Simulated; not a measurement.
# Magnetic state of SmClO from several starts, part 2 of 3

Aim: find out whether SmClO carries moments, and which collinear order costs least.

Plane-wave spin-polarised DFT; first run at PBE with U = 6 eV on Sm f; each input names its own settings.

So far. Step 2 (Start 1: ferro ++): The run ends ferromagnetic, with moments up to 4.86 μB.

The database entry behind the starting cell differs from later determinations by our own check (rounded inner coordinates), so it need not match the best structure at ambient conditions.

In doubt: a part-filled 4f shell, where there is one, can sit in one of many states, so energies may not be the lowest and differences between runs may mislead.

### Step 3. Run 2 (antiferro q=(1/2,1/2,0) +−+−)

Level of this step: PBE with U = 6 eV on Sm f; plane-wave spin-polarised DFT, collinear, default PAW files, self-consistent single point.

Wavevectors q are in fractions of the reciprocal vectors of the first cell as typed.

Now an order with opposed moments, at the same cutoff and smearing.

To compare like with like, the orbital state of the lowest run so far is carried over.

This order needs a doubled cell of 12 atoms.

input.yaml reads:

```yaml
crystal:
  lattice:
    - [7.964, 0.0, 0.0]
    - [3.982, 3.982, 0.0]
    - [0.0, 0.0, 6.721]
  atoms:
    - { symbol: Sm, position: [0.75, 0.5, 0.17], spin: 5.0 }
    - { symbol: Sm, position: [0.25, 0.5, 0.17], spin: -5.0 }
    - { symbol: Sm, position: [0.25, 0.0, 0.83], spin: 5.0 }
    - { symbol: Sm, position: [0.75, 0.0, 0.83], spin: -5.0 }
    - { symbol: Cl, position: [0.75, 0.5, 0.63] }
    - { symbol: Cl, position: [0.25, 0.5, 0.63] }
    - { symbol: Cl, position: [0.25, 0.0, 0.37] }
    - { symbol: Cl, position: [0.75, 0.0, 0.37] }
    - { symbol: O, position: [0.0, 0.0, 0.0] }
    - { symbol: O, position: [0.5, 0.0, 0.0] }
    - { symbol: O, position: [0.0, 0.5, 0.0] }
    - { symbol: O, position: [0.5, 0.5, 0.0] }
magnetization:
  spin_polarized: true
kpoints:
  mp_grid: { grid: [4, 8, 4] }
hamiltonian:
  xc: pbe
  hubbard:
    occupation_matrices:
      a0_more:
        matrix:
          - [0.4745, 0.0695, -0.0695, 0.0, 0.0353, 0.3345, 0.3345]
          - [0.0695, 0.974, -0.0021, 0.1029, -0.0049, -0.0392, -0.0501]
          - [-0.0695, -0.0021, 0.974, 0.1029, 0.0049, 0.0501, 0.0392]
          - [0.0, 0.1029, 0.1029, 0.0644, 0.0, -0.0489, 0.0489]
          - [0.0353, -0.0049, 0.0049, 0.0, 0.9926, -0.0227, -0.0227]
          - [0.3345, -0.0392, 0.0501, -0.0489, -0.0227, 0.777, -0.2124]
          - [0.3345, -0.0501, 0.0392, 0.0489, -0.0227, -0.2124, 0.777]
      a0_less:
        matrix:
          - [0.0103, -0.0001, 0.0001, 0.0, 0.0, -0.0005, -0.0005]
          - [-0.0001, 0.0058, 0.0, -0.0002, 0.0001, -0.0015, 0.0001]
          - [0.0001, 0.0, 0.0058, -0.0002, -0.0001, -0.0001, 0.0015]
          - [0.0, -0.0002, -0.0002, 0.0186, 0.0, -0.0001, 0.0001]
          - [0.0, 0.0001, -0.0001, 0.0, 0.0086, -0.0001, -0.0001]
          - [-0.0005, -0.0015, -0.0001, -0.0001, -0.0001, 0.0107, 0.0003]
          - [-0.0005, 0.0001, 0.0015, 0.0001, -0.0001, 0.0003, 0.0107]
      a1_more:
        matrix:
          - [0.4745, -0.0695, 0.0695, 0.0, 0.0353, -0.3345, -0.3345]
          - [-0.0695, 0.974, -0.0021, -0.1029, 0.0049, -0.0392, -0.0501]
          - [0.0695, -0.0021, 0.974, -0.1029, -0.0049, 0.0501, 0.0392]
          - [0.0, -0.1029, -0.1029, 0.0644, 0.0, 0.0489, -0.0489]
          - [0.0353, 0.0049, -0.0049, 0.0, 0.9926, 0.0227, 0.0227]
          - [-0.3345, -0.0392, 0.0501, 0.0489, 0.0227, 0.777, -0.2124]
          - [-0.3345, -0.0501, 0.0392, -0.0489, 0.0227, -0.2124, 0.777]
      a1_less:
        matrix:
          - [0.0103, 0.0001, -0.0001, 0.0, 0.0, 0.0005, 0.0005]
          - [0.0001, 0.0058, 0.0, 0.0002, -0.0001, -0.0015, 0.0001]
          - [-0.0001, 0.0, 0.0058, 0.0002, 0.0001, -0.0001, 0.0015]
          - [0.0, 0.0002, 0.0002, 0.0186, 0.0, 0.0001, -0.0001]
          - [0.0, -0.0001, 0.0001, 0.0, 0.0086, 0.0001, 0.0001]
          - [0.0005, -0.0015, -0.0001, 0.0001, 0.0001, 0.0107, 0.0003]
          - [0.0005, 0.0001, 0.0015, -0.0001, 0.0001, 0.0003, 0.0107]
    sites:
      - { site: 0, l: f, u_eff: 6.0, starting_ns: [{ spin: up, occupation_matrix: a0_more }, { spin: down, occupation_matrix: a0_less }] }
      - { site: 1, l: f, u_eff: 6.0, starting_ns: [{ spin: up, occupation_matrix: a0_less }, { spin: down, occupation_matrix: a0_more }] }
      - { site: 2, l: f, u_eff: 6.0, starting_ns: [{ spin: up, occupation_matrix: a1_more }, { spin: down, occupation_matrix: a1_less }] }
      - { site: 3, l: f, u_eff: 6.0, starting_ns: [{ spin: up, occupation_matrix: a1_less }, { spin: down, occupation_matrix: a1_more }] }
scf:
  occupations: { method: fermi_dirac, width: 0.05 }
  lower_state_search: "off"
checkpoint:
  write: ground.run
  compress: false
  write_wavefunctions: false
  write_every: 100000
output:
  write_density: true
  write_potential: true
  elf: true
  volumetric_format: npy
```

The run is started by

```
> dft run input.yaml --threads 4 --pin off --max-ram 8192MiB --backend cpu --events-out ev --progress --plain --runs-dir out
```

Numbers of over 12 decimals in the logs are rounded to 6 here.

The program printed:

```text
Warning: crystal.symmetry: narrowed to the stabiliser of the occupation matrices — unitary ops 8 → 4, anti-unitary 8 → 4; lowered by the specified shells (site 0, l: f), (site 1, l: f), (site 2, l: f), (site 3, l: f); largest admitted image defect 1.1e-15, smallest excluded 6.7e-1 — at a splitting's scale: the group the occupation matrices' own texture admits
[...]
band count auto-derived: 85, from the close of a first SCF at 82 (N_el = 116.0; filled up to band 58; 82 by the electrons, moments and atoms)
[...]
Crystal: 12 atoms, lattice volume = 213.141 Å³
Basis set: ecut = 420 eV, 4179 PW (Γ)
Bands: 82, of which v1, the nominal top of the filled ones, is band 58 counted from 1 (57 counted from 0)
Symmetry: 4 space group operations
k-points: 39 of 128 (time reversal used)
[...]
Starting moments: Σ|m| = 20 μB on 4 of 12 sites
[...]
SCF iter   1: F=—  HF=-39606.572053 eV  |F-HF|=—  |Δ(HF+E_count)|=         —  Δρ=1.91e-1 (↑1.91e-1 ↓1.91e-1)  dr2=3.17e2  dr2_m=3.16e1  M=0.000 μB ∫|m|=28.128 μB  β_m=1.00  ethr=3.10e-3  ⟨swp⟩=5.2  Hψ=11791  notcnv=0  defer=184
[...]
SCF iter   8: F=—  HF=-39585.505052 eV  |F-HF|=—  |Δ(HF+E_count)|=   7.00e-2  Δρ=4.24e-4 (↑4.24e-4 ↓4.24e-4)  dr2=1.49e-3  dr2_m=3.90e-5  M=0.000 μB ∫|m|=20.421 μB  β_m=0.30  ethr=6.81e-6  ⟨swp⟩=3.9  Hψ=5466  notcnv=0  defer=587
[...]
spin-set hold released at iteration 8 (site moments contracting): the magnetisation degrees of freedom join the quasi-Newton model from the next iteration; the mixer history was flushed
SCF iter   9: F=—  HF=-39585.532111 eV  |F-HF|=—  |Δ(HF+E_count)|=   2.71e-2  Δρ=3.01e-4 (↑3.01e-4 ↓3.01e-4)  dr2=4.68e-4  dr2_m=5.02e-5  M=0.000 μB ∫|m|=20.418 μB  β_m=0.64  ethr=1.28e-6  ⟨swp⟩=2.6  Hψ=5093  notcnv=0  defer=587
[...]
SCF iter  29: F=-39585.559378 eV  HF=-39585.559378 eV  |F-HF|=1.07e-8  |Δ(HF+E_count)|=   1.94e-6  Δρ=2.82e-6 (↑2.82e-6 ↓2.82e-6)  dr2=4.61e-8  dr2_m=3.07e-9  M=0.000 μB ∫|m|=20.408 μB  ethr=2.42e-12  ⟨swp⟩=7.9  Hψ=14673  notcnv=0
SCF 1, on 82 bands, converged in 29 iterations: F = -39585.559378 eV; the run's SCF on all bands comes behind
[...]
The result of the SCF on 82 bands, without forces or a stress, told ahead of the SCF on all bands, whose result is the run's:
SCF converged after 29 iterations
Magnetization: 0.0000 μB (58.0000 up, 58.0000 down)
Absolute magnetization: 20.4062 μB (∫|ρ↑−ρ↓|, with the PAW one-centre terms)
[...]
Per-site moments (μB) at R_I (Å): [(4.864006, 0.946914), (-4.864006, 0.946914), (4.864006, 0.946914), (-4.864006, 0.946914), (-0.0031868, 1.275310), (0.0031868, 1.275310), (-0.0031868, 1.275310), (0.0031868, 1.275310), (-1.1374270346527358e-16, 0.946914), (-4.2527038613773904e-17, 0.946914), (-1.2847074237791905e-16, 0.946914), (2.020861152193378e-16, 0.946914)]
Free energy (F): -39585.559378 eV
[...]
Internal energy: -39585.559378 eV  (E = F + TS)
E sigma→0 (E₀):  -39585.559378 eV
Fermi energy:    10.015074 eV
[...]
--- Specified on-site occupations, and those of the state reported ---
  electrons in the specified blocks: 20.4160 specified, 20.4157 found
  site 1 (l=f) ↓: largest change of an orbital's occupation 0.0162; electrons 5.0335 specified, 5.0332 found; spectral distance 0.0008
[...]
site 2 (l=f) ↑: largest change of an orbital's occupation 0.0162; electrons 5.0335 specified, 5.0332 found; spectral distance 0.0008
[...]
--- Band table (eV; the first three rows and the last of 78) ---
  k-point 0 ↑: bands = [... 54 lower, 8.5246, 8.5515, 8.7912, 8.8258, 11.3759, 11.3919, 11.3959, 11.4588, ... 20 higher]
  k-point 1 ↑: bands = [... 54 lower, 8.4360, 8.4639, 8.7101, 8.7578, 11.3799, 11.3943, 11.3944, 11.4495, ... 20 higher]
  k-point 2 ↑: bands = [... 54 lower, 8.3288, 8.3659, 8.5883, 8.6611, 11.3853, 11.3914, 11.3979, 11.4398, ... 20 higher]
  k-point 38 ↓: bands = [... 54 lower, 8.4833, 8.4952, 8.5695, 8.6357, 11.3757, 11.3987, 11.4168, 11.4552, ... 20 higher]
Bands: 85, of which v1, the nominal top of the filled ones, is band 58 counted from 1 (57 counted from 0)
[...]
Starting moments: Σ|m| = 20 μB on 4 of 12 sites; this step starts from the density that it was given
iter 1 solved again at ethr=4.67e-8 eV; its pass at ethr=3.10e-3 eV (dr2=5.42e-5 eV) is discarded
[...]
SCF iter   2: F=-39585.559378 eV  HF=-39585.559378 eV  |F-HF|=2.85e-8  |Δ(HF+E_count)|=   8.28e-9  Δρ=1.57e-6 (↑1.57e-6 ↓1.57e-6)  dr2=5.80e-9  dr2_m=2.47e-9  M=0.000 μB ∫|m|=20.408 μB  ethr=3.32e-11  ⟨swp⟩=7.6  Hψ=12863  notcnv=0
SCF 2 converged in 2 iterations: F = -39585.559378 eV  dr2 = 5.80e-9
SCF converged after 31 iterations (29 of them on 82 bands)
Magnetization: 0.0000 μB (58.0000 up, 58.0000 down)
Absolute magnetization: 20.4062 μB (∫|ρ↑−ρ↓|, with the PAW one-centre terms)
[...]
Per-site moments (μB) at R_I (Å): [(4.864009, 0.946914), (-4.864009, 0.946914), (4.864009, 0.946914), (-4.864009, 0.946914), (-0.00318679, 1.275310), (0.00318679, 1.275310), (-0.00318679, 1.275310), (0.00318679, 1.275310), (1.3829392028033243e-16, 0.946914), (-2.7719848450602464e-16, 0.946914), (9.711254942635397e-17, 0.946914), (2.2965515302643954e-17, 0.946914)]
Free energy (F): -39585.559378 eV
[...]
Internal energy: -39585.559378 eV  (E = F + TS)
E sigma→0 (E₀):  -39585.559378 eV
Fermi energy:    10.015071 eV
[...]
--- Specified on-site occupations, and those of the state reported ---
  electrons in the specified blocks: 20.4160 specified, 20.4157 found
[...]
--- Band table (eV; the first three rows and the last of 78) ---
  k-point 0 ↑: bands = [... 54 lower, 8.5247, 8.5516, 8.7912, 8.8258, 11.3759, 11.3918, 11.3959, 11.4587, ... 23 higher]
  k-point 1 ↑: bands = [... 54 lower, 8.4361, 8.4640, 8.7101, 8.7578, 11.3798, 11.3943, 11.3943, 11.4495, ... 23 higher]
  k-point 2 ↑: bands = [... 54 lower, 8.3288, 8.3659, 8.5883, 8.6611, 11.3852, 11.3913, 11.3978, 11.4398, ... 23 higher]
  k-point 38 ↓: bands = [... 54 lower, 8.4834, 8.4952, 8.5696, 8.6358, 11.3757, 11.3986, 11.4167, 11.4552, ... 23 higher]
Occupation matrices written to <dir>
```

The job ended after 97 s (4 threads of Arm Neoverse V1, shared host; peak memory 1.4 GiB).

Site moment by atom:

```csv
atom,site moment (μB)
Sm1,4.86
Sm2,-4.86
Sm3,4.86
Sm4,-4.86
Cl5,0.00
Cl6,0.00
Cl7,0.00
Cl8,0.00
O9,0.00
O10,0.00
O11,0.00
O12,0.00
```

The run ends antiferromagnetic, with moments up to 4.86 μB, 0.149 meV an atom below the first run in free energy.

### Step 4. Run 3 (antiferro q=(0,0,1/2) +−−+)

A self-consistent run from these starting moments shows which magnetic state they lead to.

The shells start from the occupation matrices of the lowest run so far, in the hope that the orders share one orbital state.

This order needs a doubled cell of 12 atoms.

This run holds the same structure in another cell (a 7.964 → 3.982 Å, b 5.631 → 3.982 Å, c 6.721 → 13.442 Å, γ 45.0 → 90.0°).

input.yaml reads:

```yaml
crystal:
  lattice:
    - [3.982, 0.0, 0.0]
    - [0.0, 3.982, 0.0]
    - [0.0, 0.0, 13.442]
  atoms:
    - { symbol: Sm, position: [0.0, 0.5, 0.085], spin: 5.0 }
    - { symbol: Sm, position: [0.0, 0.5, 0.585], spin: -5.0 }
    - { symbol: Sm, position: [0.5, 0.0, 0.415], spin: -5.0 }
    - { symbol: Sm, position: [0.5, 0.0, 0.915], spin: 5.0 }
    - { symbol: Cl, position: [0.0, 0.5, 0.315] }
    - { symbol: Cl, position: [0.0, 0.5, 0.815] }
    - { symbol: Cl, position: [0.5, 0.0, 0.185] }
    - { symbol: Cl, position: [0.5, 0.0, 0.685] }
    - { symbol: O, position: [0.0, 0.0, 0.0] }
    - { symbol: O, position: [0.0, 0.0, 0.5] }
    - { symbol: O, position: [0.5, 0.5, 0.0] }
    - { symbol: O, position: [0.5, 0.5, 0.5] }
magnetization:
  spin_polarized: true
kpoints:
  mp_grid: { grid: [8, 8, 2] }
hamiltonian:
  xc: pbe
  hubbard:
    occupation_matrices:
      a0_more:
        matrix:
          - [0.4792, 0.0757, -0.0757, 0.0, 0.0418, 0.3333, 0.3333]
          - [0.0757, 0.9736, 0.0011, 0.0964, -0.0063, -0.0444, -0.0533]
          - [-0.0757, 0.0011, 0.9736, 0.0964, 0.0063, 0.0533, 0.0444]
          - [0.0, 0.0964, 0.0964, 0.0605, 0.0, -0.0423, 0.0423]
          - [0.0418, -0.0063, 0.0063, 0.0, 0.9916, -0.027, -0.027]
          - [0.3333, -0.0444, 0.0533, -0.0423, -0.027, 0.7774, -0.2134]
          - [0.3333, -0.0533, 0.0444, 0.0423, -0.027, -0.2134, 0.7774]
      a0_less:
        matrix:
          - [0.0103, -0.0001, 0.0001, 0.0, 0.0, -0.0005, -0.0005]
          - [-0.0001, 0.0057, 0.0, -0.0002, 0.0001, -0.0015, 0.0]
          - [0.0001, 0.0, 0.0057, -0.0002, -0.0001, 0.0, 0.0015]
          - [0.0, -0.0002, -0.0002, 0.0185, 0.0, -0.0001, 0.0001]
          - [0.0, 0.0001, -0.0001, 0.0, 0.0086, -0.0001, -0.0001]
          - [-0.0005, -0.0015, 0.0, -0.0001, -0.0001, 0.0109, 0.0003]
          - [-0.0005, 0.0, 0.0015, 0.0001, -0.0001, 0.0003, 0.0109]
      a1_more:
        matrix:
          - [0.4792, -0.0757, 0.0757, 0.0, 0.0418, -0.3333, -0.3333]
          - [-0.0757, 0.9736, 0.0011, -0.0964, 0.0063, -0.0444, -0.0533]
          - [0.0757, 0.0011, 0.9736, -0.0964, -0.0063, 0.0533, 0.0444]
          - [0.0, -0.0964, -0.0964, 0.0605, 0.0, 0.0423, -0.0423]
          - [0.0418, 0.0063, -0.0063, 0.0, 0.9916, 0.027, 0.027]
          - [-0.3333, -0.0444, 0.0533, 0.0423, 0.027, 0.7774, -0.2134]
          - [-0.3333, -0.0533, 0.0444, -0.0423, 0.027, -0.2134, 0.7774]
      a1_less:
        matrix:
          - [0.0103, 0.0001, -0.0001, 0.0, 0.0, 0.0005, 0.0005]
          - [0.0001, 0.0057, 0.0, 0.0002, -0.0001, -0.0015, 0.0]
          - [-0.0001, 0.0, 0.0057, 0.0002, 0.0001, 0.0, 0.0015]
          - [0.0, 0.0002, 0.0002, 0.0185, 0.0, 0.0001, -0.0001]
          - [0.0, -0.0001, 0.0001, 0.0, 0.0086, 0.0001, 0.0001]
          - [0.0005, -0.0015, 0.0, 0.0001, 0.0001, 0.0109, 0.0003]
          - [0.0005, 0.0, 0.0015, -0.0001, 0.0001, 0.0003, 0.0109]
    sites:
      - { site: 0, l: f, u_eff: 6.0, starting_ns: [{ spin: up, occupation_matrix: a0_more }, { spin: down, occupation_matrix: a0_less }] }
      - { site: 1, l: f, u_eff: 6.0, starting_ns: [{ spin: up, occupation_matrix: a0_less }, { spin: down, occupation_matrix: a0_more }] }
      - { site: 2, l: f, u_eff: 6.0, starting_ns: [{ spin: up, occupation_matrix: a1_less }, { spin: down, occupation_matrix: a1_more }] }
      - { site: 3, l: f, u_eff: 6.0, starting_ns: [{ spin: up, occupation_matrix: a1_more }, { spin: down, occupation_matrix: a1_less }] }
scf:
  occupations: { method: fermi_dirac, width: 0.05 }
  lower_state_search: "off"
checkpoint:
  write: ground.run
  compress: false
  write_wavefunctions: false
  write_every: 100000
```

The program printed:

```text
[...]
Crystal: 12 atoms, lattice volume = 213.141 Å³
Basis set: ecut = 420 eV, 4165 PW (Γ)
Bands: 82, of which v1, the nominal top of the filled ones, is band 58 counted from 1 (57 counted from 0)
Symmetry: 4 space group operations
k-points: 42 of 128 (time reversal used)
[...]
Starting moments: Σ|m| = 20 μB on 4 of 12 sites
[...]
k-point 1 ↑: bands = [... 54 lower, 8.6724, 8.6816, 8.7471, 8.8491, 11.2525, 11.2664, 11.3957, 11.4714, ... 23 higher]
  k-point 2 ↑: bands = [... 54 lower, 8.5037, 8.5410, 8.7003, 8.7763, 11.2714, 11.2876, 11.4004, 11.4676, ... 23 higher]
  k-point 41 ↓: bands = [... 54 lower, 8.3196, 8.3199, 8.5492, 8.5879, 11.3853, 11.4237, 11.5335, 11.5387, ... 23 higher]
Occupation matrices written to <dir>
[key lines of the parts left out:]
SCF converged after 28 iterations (26 of them on 82 bands)
Magnetization: 0.0000 μB (58.0000 up, 58.0000 down)
Free energy (F): -39585.556754 eV
Fermi energy:    10.017611 eV
```

Elapsed: 1.8 min, on 4 threads; peak memory 1.5 GiB.

Site moment by atom:

```csv
atom,site moment (μB)
Sm1,4.86
Sm2,-4.86
Sm3,-4.86
Sm4,4.86
Cl5,0.01
Cl6,-0.01
Cl7,-0.01
Cl8,0.01
O9,-0.05
O10,0.05
O11,-0.05
O12,0.05
```

The run ends antiferromagnetic, with moments up to 4.86 μB, 0.0699 meV an atom above the first run in free energy.

### Step 5. Start 4: antiferro +−

The density is converged from the given moments; the state reached depends on that start.

To compare like with like, the orbital state of the lowest run so far is carried over.

Changes to input.yaml since step 4:

```diff
@@ -4,16 +4,10 @@
     - [0.0, 3.982, 0.0]
-    - [0.0, 0.0, 13.442]
+    - [0.0, 0.0, 6.721]
   atoms:
-    - { symbol: Sm, position: [0.0, 0.5, 0.085], spin: 5.0 }
-    - { symbol: Sm, position: [0.0, 0.5, 0.585], spin: -5.0 }
-    - { symbol: Sm, position: [0.5, 0.0, 0.415], spin: -5.0 }
-    - { symbol: Sm, position: [0.5, 0.0, 0.915], spin: 5.0 }
-    - { symbol: Cl, position: [0.0, 0.5, 0.315] }
-    - { symbol: Cl, position: [0.0, 0.5, 0.815] }
-    - { symbol: Cl, position: [0.5, 0.0, 0.185] }
-    - { symbol: Cl, position: [0.5, 0.0, 0.685] }
+    - { symbol: Sm, position: [0.0, 0.5, 0.17], spin: 5.0 }
+    - { symbol: Sm, position: [0.5, 0.0, 0.83], spin: -5.0 }
+    - { symbol: Cl, position: [0.0, 0.5, 0.63] }
+    - { symbol: Cl, position: [0.5, 0.0, 0.37] }
     - { symbol: O, position: [0.0, 0.0, 0.0] }
-    - { symbol: O, position: [0.0, 0.0, 0.5] }
     - { symbol: O, position: [0.5, 0.5, 0.0] }
-    - { symbol: O, position: [0.5, 0.5, 0.5] }
 magnetization:
@@ -21,3 +15,3 @@
 kpoints:
-  mp_grid: { grid: [8, 8, 2] }
+  mp_grid: { grid: [8, 8, 4] }
 hamiltonian:
@@ -64,5 +58,3 @@
       - { site: 0, l: f, u_eff: 6.0, starting_ns: [{ spin: up, occupation_matrix: a0_more }, { spin: down, occupation_matrix: a0_less }] }
-      - { site: 1, l: f, u_eff: 6.0, starting_ns: [{ spin: up, occupation_matrix: a0_less }, { spin: down, occupation_matrix: a0_more }] }
-      - { site: 2, l: f, u_eff: 6.0, starting_ns: [{ spin: up, occupation_matrix: a1_less }, { spin: down, occupation_matrix: a1_more }] }
-      - { site: 3, l: f, u_eff: 6.0, starting_ns: [{ spin: up, occupation_matrix: a1_more }, { spin: down, occupation_matrix: a1_less }] }
+      - { site: 1, l: f, u_eff: 6.0, starting_ns: [{ spin: up, occupation_matrix: a1_less }, { spin: down, occupation_matrix: a1_more }] }
 scf:
```

The program printed:

```text
[...]
Crystal: 6 atoms, lattice volume = 106.570 Å³
Basis set: ecut = 420 eV, 2087 PW (Γ)
Bands: 41, of which v1, the nominal top of the filled ones, is band 29 counted from 1 (28 counted from 0)
Symmetry: 2 space group operations
k-points: 78 of 256 (time reversal used)
[...]
Starting moments: Σ|m| = 10 μB on 2 of 6 sites
[...]
k-point 1 ↑: bands = [... 25 lower, 7.9011, 8.1574, 8.7117, 8.7625, 11.2592, 11.4334, 13.5561, 13.9093, ... 10 higher]
  k-point 2 ↑: bands = [... 25 lower, 8.0701, 8.0720, 8.5937, 8.6696, 11.2609, 11.4343, 13.6313, 13.9145, ... 10 higher]
  k-point 77 ↓: bands = [... 25 lower, 7.9760, 8.0441, 8.3286, 8.3468, 11.3974, 11.5352, 13.8814, 14.0523, ... 10 higher]
Occupation matrices written to <dir>
[key lines of the parts left out:]
SCF converged after 18 iterations (16 of them on 41 bands)
Magnetization: 0.0000 μB (29.0000 up, 29.0000 down)
Free energy (F): -19792.777702 eV
Fermi energy:    10.004001 eV
```

The job ended after 58 s (4 threads; peak memory 0.89 GiB; 3.8 min of CPU time).

The run ends antiferromagnetic, with moments up to 4.86 μB, 0.182 meV an atom above the first run in free energy.

(Continued in part 3 of 3.)

[Logs and program files are shortened in this print: banners, set-up blocks, solver, clock and traceback lines can be left out without a mark of their own.]

[Logs are printed without paths, hosts, clocks, repeated set-up lines and the standing remarks that a program may print on its own settings, such as how far it seeks lower states.]

[Hosts, paths, dates, database ids (printed as entryN), source tags and the programs' standing remarks are cut or masked in the printed files.]

[Where a cell is said to come from a database of computed structures, the database is the Materials Project.]
